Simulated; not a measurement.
# Ca_Cs in CsCaF3 (Pm-3m), charge 0, part 2 of 2

How does the lattice of CsCaF3 (Pm-3m) respond to Ca_Cs at charge 0, and which states lie at the filling edge? The model is a cell of 60 host atoms with 1 Cs taken out and 1 Ca put in.

Plane-wave PAW DFT, PBEsol; relaxation and single points of a defect supercell.

So far. Step 3 (Single point on the relaxed structure): Under PBEsol at the first k-point of a 2×2×2 shifted mesh, the highest filled state is spin up, spread over 6 of 60 atoms, and the lowest empty one, 0.93 eV above it, is spin down, spread over 12 of 60 atoms.

## Step 3: Single point on the relaxed structure (continued)

ELF of down spins in the ab plane at fractional z = 0.500, through the centre, with atoms of Cs and F and Ca within 0.45 Å of it. It is the smooth field of the valence electrons, not physical close to the nuclei.

Ten even steps from '_' (0.00) to '@' (0.88), each cell a mean:
```
==%%@@##..____....__..::..______==%%%%%%@@##....##@@%%--
@@@@**::______..==##%%@@%%==__..##@@####%%**....##@@@@@@
==::________==%%@@@@%%@@@@##....**%%%%%%**::____--******
....______--%%@@##..__**@@%%::__::====--::____________..
##**--____++@@@@**::==@@@@**..____....__________..--++##
%%%%==____==@@@@@@@@@@@@**::____________________==%%%%##
%%##::____..==****++==::______________::==++--__==%%%%##
++::____________........____________==##@@@@%%--::##%%##
__......____..==**####++--..______--%%@@@@@@@@==__..::..
##%%%%**..__++%%%%%%@@##==..______==%%@@@@@@##..____..==
@@@@@@@@--..##%%##%%%%++::__________::====::______==%%@@
..--%%@@==..++%%%%##==..________..--==++++--..__--%%@@**
..++@@%%::__..::......::::____..++%%%%%%%%##..__**@@@@--
@@@@%%==______::++##%%@@##--__::##@@####%%**__..**@@@@@@
**--..____..++@@@@%%%%@@@@**__..**%%%%%%++::____--**####
..::::____==@@@@==__::@@@@**..__::----..______________..
%%%%##::__++@@@@==--**@@%%==________..::::::..____..==##
**%%%%--__==@@@@@@@@@@##--______::++%%@@@@%%++..__==%%%%
%%%%**..__..++****==::________--%%@@@@%%@@@@%%::..++%%%%
**--..__________..::----..__..##@@##....**@@%%..__--**##
........______--**%%%%%%==__::%%@@**::==@@@@**______....
%%@@%%##::__::##%%##%%%%++__::%%@@@@@@@@%%==..____..==**
##%%@@@@--__==%%%%%%%%##::__..==++++==::..______::##@@@@
__++@@@@--__::**##**==::__________..==++**==..__**@@%%::
```
Columns run along a (10.0 Å), rows up along b (12.7 Å). Atoms in or near the plane, at fractional coordinates: Cs at (0.00, 0.00), Cs at (0.33, 0.33), Cs at (0.67, 0.16), F at (0.00, 0.25), F at (0.33, 0.08), F at (0.67, 0.44), Cs at (0.01, 0.49), Cs at (0.35, 0.83), Ca at (0.73, 0.63), F at (0.96, 0.74), F at (0.31, 0.57), F at (0.67, 0.94).

## Step 4: A variation

The first relaxation is repeated from another random start, with a change in its input.

File q0_M1.try0/input.yaml:

```yaml
crystal:
  lattice:
    - [8.98746522, 4.49373261, 0.0]
    - [-8.98746522, 8.98746522, 0.0]
    - [0.0, 0.0, 8.98746522]
  atoms:
    - { symbol: Cs, position: [0.0, 0.0, 0.0] }
    - { symbol: Cs, position: [0.33333333, 0.33333333, 0.0] }
[... 27 atom lines left out ...]
    - { symbol: F, position: [0.66666667, 0.41666667, 0.5] }
[... 7 atom lines left out ...]
    - { symbol: F, position: [0.5, 0.5, 0.25] }
    - { symbol: F, position: [0.83333333, 0.83333333, 0.25] }
[... 1 atom line left out ...]
    - { symbol: F, position: [0.5, 0.75, 0.25] }
    - { symbol: F, position: [0.83333333, 0.58333333, 0.25] }
[... 5 atom lines left out ...]
    - { symbol: Ca, position: [0.66666667, 0.66666667, 0.5] }
[... 4 atom lines left out ...]
    - { symbol: F, position: [0.5, 0.5, 0.75] }
    - { symbol: F, position: [0.83333333, 0.83333333, 0.75] }
[... 1 atom line left out ...]
    - { symbol: F, position: [0.5, 0.75, 0.75] }
    - { symbol: F, position: [0.83333333, 0.58333333, 0.75] }
    - { symbol: F, position: [0.0, 0.75, 0.5] }
[... 1 atom line left out ...]
    - { symbol: F, position: [0.66666667, 0.91666667, 0.5] }
  host:
    repeats: [1, 2, 2]
    atoms:
      - { symbol: Cs, position: [0.0, 0.0, 0.0] }
      - { symbol: Cs, position: [0.33333333, 0.66666667, 0.0] }
      # ... 13 more atoms of the perfect host
basis:
  ecutwfc: 420
  xc_grid: 2
hamiltonian:
  xc: pbesol
kpoints:
  mp_grid: { grid: [1, 1, 1], shift: [0.25, 0.25, 0.25] }
magnetization:
  spin_polarized: true
  initial_magnetization: 1
scf:
  occupations: { method: fermi_dirac, width: 0.01 }
  max_iter: 100
output:
  forces: true
  charged_corrections:
    epsilon: 2.41
    static_epsilon: 9.75
    defect_position: [0.666667, 0.666667, 0.5]
relax:
  f_tol: 0.02
  max_steps: 40
  random_displacement: { amplitude: 0.05, seed: 3698 }
```

Launch:

```console
dft run input.yaml --threads 4 --pin off --max-ram 7536MiB --backend cpu --events-out ev --progress --plain --runs-dir out
```

The job ended after 6.9 min (4 threads of Arm Neoverse V2, shared host; peak memory 3.3 GiB; 27 min of CPU time).

The change under test: free moment. Keys that steer the run, such as step limits, occupations and the start, can differ too, as the input shows.

The steps of the relaxation:

```
step  energy less that of the first step (eV)  largest force component (eV/Å)
   1                                   0.0000                          0.8013
   2                                  -0.2285                          0.3035
   3                                  -0.4593                          0.3040
   4                                  -0.6858                          0.4363
   5                                  -0.9114                          0.2941
   6                                  -1.1365                          0.5032
   7                                  -1.4252                          0.3334
   8                                  -1.4649                          0.4801
   9                                  -1.5084                          0.1600
  10                                  -1.5243                          0.0340
  11                                  -1.5272                          0.0119
  12                                  -1.5273                          0.0161
```

The atoms that moved most (Å, from the sites as typed, ahead of the random displacement, the mean shift of all atoms taken out):

| atom | dx | dy | dz | length |
| --- | --- | --- | --- | --- |
| Ca48 | -0.923 | -0.002 | -0.003 | 0.923 |
| F56 | 0.223 | 0.004 | -0.263 | 0.345 |
| F41 | 0.221 | 0.003 | 0.260 | 0.341 |
| F59 | 0.224 | 0.254 | -0.001 | 0.338 |
| F60 | 0.236 | -0.238 | 0.001 | 0.335 |
| F57 | 0.209 | 0.003 | 0.223 | 0.305 |
| F42 | 0.208 | 0.002 | -0.223 | 0.305 |
| F30 | 0.186 | -0.236 | 0.000 | 0.301 |

With the change (free moment) the relaxation ends 0.000 eV above the first, level with it.

From the caveats of place-levels on the PBEsol run of this state at a 2×2×2 shifted mesh, each cut to its opening words:

- charge 0 (1 μB): the far atoms show a dipole or second moment of the defect's charge, for which the correction takes or leaves out 0.072 eV: further moments aren't read, and [...]

The relaxation ends 25 meV an atom lower than the displaced start, with a largest force component of 0.016 eV/Å.

## Step 5: Summary of results

| Item | Value |
| --- | --- |
| charge | 0 |
| total moment | 1.00 μB, locked in the input |
| energy gained in the first finished relaxation of this state as set up | 1.48 eV, from the randomly displaced start |
| largest displacement from the ideal sites | 0.92 Å |
| neighbours of Ca48 | F 2.27, F 2.27, F 2.28, F 2.29, F 3.41, F 3.41, F 3.41, F 3.41 Å |
| move of Ca48 off its site | 0.92 Å |
| highest filled state at the first k-point | spin up, spread over 6 of 60 atoms |
| lowest empty state at the first k-point | 0.93 eV above it, spin down, spread over 12 of 60 atoms |
| largest contact hyperfine coupling | -224 MHz (43Ca, Ca48) |

At charge 0 the cell relaxes by 1.48 eV from its start (a figure that depends in part on that start) in its first finished relaxation; after the last one (PBEsol) atoms stand up to 0.92 Å from the ideal sites; at the first k-point the highest filled state is spread over 6 of 60 atoms and the lowest empty one lies 0.93 eV above it. place-levels (PBEsol) holds charge 0 at 1 μB, and puts (+1/0) at 6.48 eV above the valence top, with a gap of 7.10 eV. The energy fell by 1.480 eV from the randomly displaced start; against the sites as typed, Ca48 ends farthest off, by 0.92 Å, once the mean shift is taken out. Ca48 ends 0.92 Å from where it was put, so the defect's name tells the start alone. With the change (free moment) the relaxation ends 0.000 eV above the first, level with it. What this leaves open: the images are only 9.0 Å apart; PBEsol makes the gap too small and tends to spread out bound carriers; spin–orbit coupling, which can matter with heavy atoms, is left out.

[Logs are printed without paths, hosts, clocks, repeated set-up lines and the standing remarks that a program may print on its own settings, such as how far it seeks lower states.]

[Hosts, paths, dates, database ids (printed as entryN), source tags and the programs' standing remarks are cut or masked in the printed files.]

[A defect's name tells the site on which it was built; relaxed atoms can leave that site.]

[For some hosts the program warned that the k-mesh of the response run may be too coarse for force constants and the static dielectric constant; such warnings are not shown here.]
